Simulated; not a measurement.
# Charge state 0 of Lu_Zn in ZnS (F-43m), part 2 of 2

How does the lattice of ZnS (F-43m) respond to Lu_Zn at charge 0, and which states lie at the filling edge? The model is a cell of 54 host atoms with 1 Zn taken out and 1 Lu put in.

Plane-wave PAW DFT, r2SCAN; relaxation and single points of a defect supercell.

So far: Set-up; Relaxing the atoms, r2SCAN.

## (2) Relaxing the atoms, r2SCAN (continued)

Level of this step: plane-wave PAW DFT, r2SCAN; relaxation of all atoms of a defect supercell; PAW set soft_1.

Relaxation path:

| step | energy less that of the first step (eV) | largest force component (eV/Å) |
| --- | --- | --- |
| 1 | 0.0000 | 1.9333 |
| 2 | -1.5812 | 0.3484 |
| 3 | -1.7510 | 0.0567 |
| 4 | -1.7544 | 0.0118 |

The atoms that moved most (Å, from the sites as typed, ahead of the random displacement, the mean shift of all atoms taken out):

| atom | dx | dy | dz | length |
| --- | --- | --- | --- | --- |
| S24 | 0.110 | 0.110 | -0.112 | 0.192 |
| S40 | -0.109 | 0.108 | 0.107 | 0.187 |
| S28 | 0.103 | -0.110 | 0.107 | 0.185 |
| S22 | -0.081 | -0.080 | -0.082 | 0.140 |
| Zn51 | -0.042 | -0.055 | 0.046 | 0.083 |
| Zn43 | 0.055 | 0.055 | 0.027 | 0.082 |
| Zn25 | 0.046 | -0.041 | -0.053 | 0.081 |
| Zn11 | 0.029 | 0.054 | 0.053 | 0.081 |

The largest force component ends at 0.0118 eV/Å, within the tolerance of 0.02 eV/Å. The energy fell by 1.75 eV, counted from the randomly displaced start.

Neighbours of Lu47 at the end:

| atom | distance (Å) |
| --- | --- |
| S24 | 2.509 |
| S28 | 2.509 |
| S40 | 2.510 |
| S22 | 2.513 |
| Zn53 | 3.854 |
| Zn43 | 3.855 |
| Zn11 | 3.856 |
| Zn37 | 3.878 |
| Zn25 | 3.879 |
| Zn35 | 3.881 |
| Zn9 | 3.881 |
| Zn5 | 3.883 |
| Zn51 | 3.888 |
| Zn29 | 3.902 |
| Zn41 | 3.902 |
| Zn45 | 3.905 |

## (3) Single point

The relaxed structure is kept and the sampling changed to a 2×2×2 shifted mesh. This run also reports how far each state near the gap is spread, and the spin density at the nuclei.

The sampling is now a 2×2×2 shifted mesh.

Input file q0_M1.point/input.yaml:

```yaml
crystal:
  checkpoint: "../q0_M1.relax.run"
  host: checkpoint
basis:
  ecutwfc: 500
  xc_grid: 2
hamiltonian:
  xc: r2scan
  pseudopotentials: { kind: paw, paw: { folder: soft_1 } }
kpoints:
  mp_grid: { grid: [2, 2, 2], shift: [0.5, 0.5, 0.5] }
magnetization:
  spin_polarized: true
  initial_magnetization: 1
  spin_locking: { lock_magnetization: hard }
scf:
  occupations: { method: fermi_dirac, width: 0.01 }
  max_iter: 60
output:
  forces: true
  eigenvalues: true
  charged_corrections:
    epsilon: 6.09
    static_epsilon: 9.21
    defect_position: [0.666667, 0.333333, 0.666667]
  eigenstates: { localisation: true }
  populations: true
  efg: {}
checkpoint:
  read: "../q0_M1.relax.run"
  write: "../q0_M1.point.run"
  compress: false
  write_wavefunctions: false
  write_every: 100000
```

Launch:

```
dft run input.yaml --threads 4 --pin off --max-ram 15073MiB --backend cpu --events-out ev --progress --plain --runs-dir out
```

Numbers of over 12 decimals in the logs are rounded to 6 here.

The log of the run:

```text
[...]
crystal.checkpoint: the structure is that of <dir>, a `relax` run, at its step 4: its result, under r2scan at a charge of 0 e; 54 atoms read, 0 with a starting moment; crystal.structure_sha256 for this input is
Lu: projections on atomic orbitals take those of the free atom [Kr 4d10] 4f14 5s2 5p6 5d1 6s2, of charge +0.00 (hamiltonian.pseudopotentials.projection_atoms); the dataset's partial waves leave at most 4.6e-5 of an orbital's norm unspanned inside its sphere
Lu: output.efg is read without spin–orbit coupling, which moves field gradients at and beside such atoms by some per cent and up to a factor of two; PAW files take it under magnetization.noncollinear and magnetization.spin_orbit
[...]
Crystal: 54 atoms, lattice volume = 1057.178 Å³
Basis set: ecut = 500 eV, 26813 PW (Γ), exchange–correlation on 180×180×180 points (8 copies of the dense FFT grid, shifted against one another)
Bands: 304, of which v1, the nominal top of the filled ones, is band 250 counted from 1 (249 counted from 0)
Symmetry: 1 space group operations
[...]
k-points: 4 of 8 (time reversal used)
[...]
Stability of the state it starts from, as read at its close in the collinear treatment: not read, because the mixer in use, unlike msr1, does not test its closes by its own steps (another_mixer); its run was given moments
Starting moments: Σ|m| = 1 μB on 54 of 54 sites; this step starts from the density that it was given
[...]
SCF iter  13: F=-125721.615804 eV  HF=-125721.615804 eV  |F-HF|=8.44e-9  |Δ(HF+E_count)|=   5.91e-8  Δρ=1.04e-6 (↑1.04e-6 ↓1.04e-6)  dr2=3.61e-8  dr2_τ=2.48e-10  dr2_m=3.44e-10  M=1.000 μB ∫|m|=1.017 μB  ethr=1.72e-11  ⟨swp⟩=4.5  Hψ=8446  notcnv=0
SCF 1 converged in 13 iterations: F = -125721.615804 eV  dr2 = 3.61e-8
[...]
this state was not tested for a lower state beside it, because the mixer in use, unlike msr1, does not test its closes by its own steps (another_mixer; see scf.mixing.algorithm and scf.lower_state_search)
SCF converged after 13 iterations
Magnetization: 1.0000 μB (250.0000 up, 249.0000 down)
Absolute magnetization: 1.0265 μB (∫|ρ↑−ρ↓|, with the PAW one-centre terms)
[...]
Per-site moments (μB) at R_I (Å): [(0.00337224, 0.960354), (0.00512819, 0.951628), (0.00339659, 0.957724), [... 51 left out ...]
Free energy (F): -125721.615804 eV
[...]
Internal energy: -125721.615733 eV  (E = F + TS)
E sigma→0 (E₀):  -125721.615769 eV
Entropy (-TS):   -0.000071 eV (-0.001 meV/atom)
Fermi energy:    9.227910 (↑ 9.513034, ↓ 7.379037) eV
[...]
--- Forces (eV/Å), atoms counted from 1 ---
  atom   1  Zn     0.02443391     0.00055273     0.02420794
  atom   2  S     -0.04441935     0.02526703    -0.04158392
  [... 6 atoms left out ...]
  atom   9  Zn     0.12640410     0.06482068    -0.03463679
  [... 12 atoms left out ...]
  atom  22  S     -0.14853899    -0.15320526    -0.15035455
  [... 1 atom left out ...]
  atom  24  S      0.13673297     0.13035863    -0.11423092
  [... 3 atoms left out ...]
  atom  28  S      0.13704131    -0.11471821     0.13567675
  atom  29  Zn    -0.02155083     0.10857225     0.11239282
  [... 5 atoms left out ...]
  atom  35  Zn    -0.03760037     0.13861092     0.06539597
  [... 4 atoms left out ...]
  atom  40  S     -0.11211747     0.13728381     0.12824300
  atom  41  Zn     0.11098980    -0.02449416     0.10672670
  [... 3 atoms left out ...]
  atom  45  Zn     0.11354838     0.10907436    -0.01850405
  [... 1 atom left out ...]
  atom  47  Lu    -0.05989296    -0.05645329    -0.05527873
  [... 7 atoms left out ...]
  max |Σ_I F_I| component: 3.92e-4 eV/Å
--- PAW observables at the nuclei: V_zz in 10²¹ V/m², potentials from the cell's mean, atoms counted from 1 ---
  [... 16 lines on atoms farther from the defect left out ...]
  atom   9  Zn V_zz =    +1.958731   η = 0.4812   by run symmetry: allowed
            electrostatic potential = -3942.660885 V   contact ρ = 169878.660838 e/Å³   contact ρ_s (e/Å³): all electrons +0.392968, valence +0.390726
  [... 24 lines on atoms farther from the defect left out ...]
  atom  22  S  V_zz =    -5.545806   η = 0.0032   by run symmetry: allowed
[...]
atom  24  S  V_zz =    -5.963969   η = 0.0408   by run symmetry: allowed
[...]
atom  28  S  V_zz =    -5.917426   η = 0.0488   by run symmetry: allowed
[...]
atom  29  Zn V_zz =    +1.946324   η = 0.5312   by run symmetry: allowed
[...]
atom  35  Zn V_zz =    +1.996616   η = 0.5102   by run symmetry: allowed
[...]
atom  40  S  V_zz =    -5.925643   η = 0.0422   by run symmetry: allowed
[...]
atom  41  Zn V_zz =    +1.957857   η = 0.5246   by run symmetry: allowed
[...]
atom  45  Zn V_zz =    +1.947508   η = 0.5485   by run symmetry: allowed
[...]
atom  47  Lu V_zz =    +3.624380   η = 0.0976   by run symmetry: allowed
[...]
--- Band table (eV; the first three rows and the last of 8) ---
[...]
[... further k-points left out ...]
--- Löwdin populations: 54 sites ---
  site symbol       q [e]    m [muB]
     0     Zn     10.6779     0.0069
     1      S      7.1243     0.0033
  [... 6 atoms left out ...]
     8     Zn     10.6707     0.0070
  [... 12 atoms left out ...]
    21      S      6.9091     0.0068
  [... 1 atom left out ...]
    23      S      6.9095     0.0069
  [... 3 atoms left out ...]
    27      S      6.9093     0.0069
    28     Zn     10.6725     0.0076
  [... 5 atoms left out ...]
    34     Zn     10.6707     0.0069
  [... 4 atoms left out ...]
    39      S      6.9096     0.0070
    40     Zn     10.6725     0.0076
  [... 3 atoms left out ...]
    44     Zn     10.6724     0.0076
  [... 1 atom left out ...]
    46     Lu     24.4777     0.2211
  [... 7 atoms left out ...]
  spilling = 0.010860 (of n_electrons = 499.000000)
```

Elapsed: 7.4 min, on 4 threads of Arm Neoverse V2, shared host; peak memory 8.3 GiB.

Under r2SCAN at a 2×2×2 shifted mesh the largest force component on this structure is 0.15 eV/Å, so it isn't at rest in these settings.

From eigenstates.tsv, first k-point; energies on the run's zero. The participation number counts the atoms that a state is spread over, of 54; bands count from 0.

| spin | band | energy (eV) | occupation | participation | largest share on | share |
| --- | --- | --- | --- | --- | --- | --- |
| down | 243 | 5.160 | 1.00 | 35.9 | S2 | 0.04 |
| down | 244 | 5.267 | 1.00 | 42.7 | S14 | 0.04 |
| down | 245 | 5.339 | 1.00 | 41.3 | S44 | 0.04 |
| down | 246 | 5.340 | 1.00 | 41.2 | S20 | 0.04 |
| down | 247 | 5.734 | 1.00 | 39.4 | S8 | 0.04 |
| down | 248 | 5.734 | 1.00 | 39.4 | S50 | 0.04 |
| down | 249 | 9.017 | 0.00 | 52.4 | Zn7 | 0.02 |
| down | 250 | 9.648 | 0.00 | 31.7 | Lu47 | 0.11 |
| down | 251 | 9.666 | 0.00 | 6.4 | Lu47 | 0.37 |
| down | 252 | 9.668 | 0.00 | 6.3 | Lu47 | 0.37 |
| down | 253 | 9.862 | 0.00 | 43.7 | Lu47 | 0.07 |
| up | 244 | 5.254 | 1.00 | 42.5 | S14 | 0.04 |
| up | 245 | 5.331 | 1.00 | 41.3 | S44 | 0.04 |
| up | 246 | 5.332 | 1.00 | 41.2 | S16 | 0.04 |
| up | 247 | 5.726 | 1.00 | 39.2 | S8 | 0.04 |
| up | 248 | 5.727 | 1.00 | 39.2 | S50 | 0.04 |
| up | 249 | 8.974 | 1.00 | 52.6 | Zn7 | 0.02 |
| up | 250 | 9.580 | 0.00 | 24.4 | Lu47 | 0.14 |
| up | 251 | 9.596 | 0.00 | 6.5 | Lu47 | 0.36 |
| up | 252 | 9.599 | 0.00 | 6.4 | Lu47 | 0.37 |
| up | 253 | 9.808 | 0.00 | 46.0 | Lu47 | 0.06 |
| up | 254 | 9.816 | 0.00 | 13.9 | Lu47 | 0.23 |

Löwdin populations of the atoms near the centre, and their excess over far atoms of the same element, which can also hold differences between inequivalent host sites (the log counts sites from 0):

| atom | distance from the centre (Å) | electrons | excess |
| --- | --- | --- | --- |
| Lu47 | 0.04 | 24.478 | - |
| S22 | 2.47 | 6.909 | -0.218 |
| S28 | 2.52 | 6.909 | -0.218 |
| S40 | 2.52 | 6.910 | -0.218 |
| S24 | 2.53 | 6.909 | -0.218 |
| Zn29 | 3.87 | 10.673 | -0.006 |
| Zn45 | 3.87 | 10.672 | -0.006 |
| Zn41 | 3.87 | 10.672 | -0.006 |

The largest moments in the atoms' spheres: Lu47 0.06, S22 0.01, Zn13 0.01, Zn9 0.01, Zn25 0.01, Zn37 0.01 μB.

Contact couplings A = (2/3) μ0 ge μB gN μN ρs / (2S h), for each element's most abundant magnetic isotope:

| atom | isotope | distance from the centre (Å) | contact spin density (e/Å³) | A (MHz) |
| --- | --- | --- | --- | --- |
| S2 | 33S | 5.88 | 0.527 | 26.8 |
| S32 | 33S | 5.87 | 0.527 | 26.8 |
| S16 | 33S | 5.87 | 0.526 | 26.8 |
| Zn13 | 67Zn | 6.60 | 0.634 | 26.3 |
| S54 | 33S | 4.47 | 0.494 | 25.1 |
| S12 | 33S | 4.47 | 0.493 | 25.1 |
| S44 | 33S | 4.47 | 0.490 | 24.9 |
| Lu47 | 175Lu | 0.04 | 0.330 | 24.9 |
| S4 | 33S | 5.86 | 0.468 | 23.8 |
| S34 | 33S | 5.87 | 0.468 | 23.8 |

From the caveats of place-levels on the r2SCAN run of this state at a 2×2×2 shifted mesh, each cut to its opening words:

- charge 0 (1 μB): a band-filling correction moves a carrier to the host's band edge, which changes its energy by -0.563 eV
- charge 0 (1 μB): its moments are held at its close (magnetization.spin_locking), by a field of 0.211 eV a Bohr magneton, and its energy and levels are of the state that this [...]
- charge 0 (1 μB): flagged: stability check not made

## (4) Results

- charge: 0
- total moment: 1.00 μB, locked in the input
- energy gained in the first finished relaxation of this state as set up: 1.75 eV, from the randomly displaced start
- largest displacement from the ideal sites: 0.19 Å
- neighbours of Lu47: S 2.51, S 2.51, S 2.51, S 2.51, Zn 3.85, Zn 3.85, Zn 3.86, Zn 3.88, Zn 3.88, Zn 3.88, Zn 3.88, Zn 3.88, Zn 3.89, Zn 3.90 Å
- move of Lu47 off its site: 0.04 Å
- states at the filling edge: highest filled above lowest empty

What this shows: At charge 0 the cell relaxes by 1.75 eV from its start (a figure that depends in part on that start) in its first finished relaxation; after the last one (r2SCAN) atoms stand up to 0.19 Å from the ideal sites. place-levels (r2SCAN) holds charge 0 at 1 μB, and puts (+1/0) at 2.70 eV (with band filling) and (0/−1) at 3.16 eV (with band filling) above the valence top, with a gap of 2.70 eV. The energy fell by 1.754 eV from the randomly displaced start; against the sites as typed, S24 ends farthest off, by 0.19 Å, once the mean shift is taken out. Under r2SCAN at a 2×2×2 shifted mesh, the highest filled level lies above the lowest empty one, over k-points or spin channels, under a smearing of 0.01 eV. Under r2SCAN at a 2×2×2 shifted mesh, the place-levels run that reads this state adds a band-filling term of -0.56 eV, which it does where it finds carriers beyond a band edge of the host. Under r2SCAN the spin or a carrier reads as spread out; as far as it is, those hyperfine couplings shrink as the cell grows and aren't those of a centre alone. Keep in mind: r2SCAN makes the gap too small and tends to spread out bound carriers; spin–orbit coupling, which can matter with heavy atoms, is left out; force components of up to 0.15 eV/Å remain in a run at the final settings.

[Logs are printed without paths, hosts, clocks, repeated set-up lines and the standing remarks that a program may print on its own settings, such as how far it seeks lower states.]

[Hosts, paths, dates, database ids (printed as entryN), source tags and the programs' standing remarks are cut or masked in the printed files.]

[A defect's name tells the site on which it was built; relaxed atoms can leave that site.]

[For some hosts the program warned that the k-mesh of the response run may be too coarse for force constants and the static dielectric constant; such warnings are not shown here.]
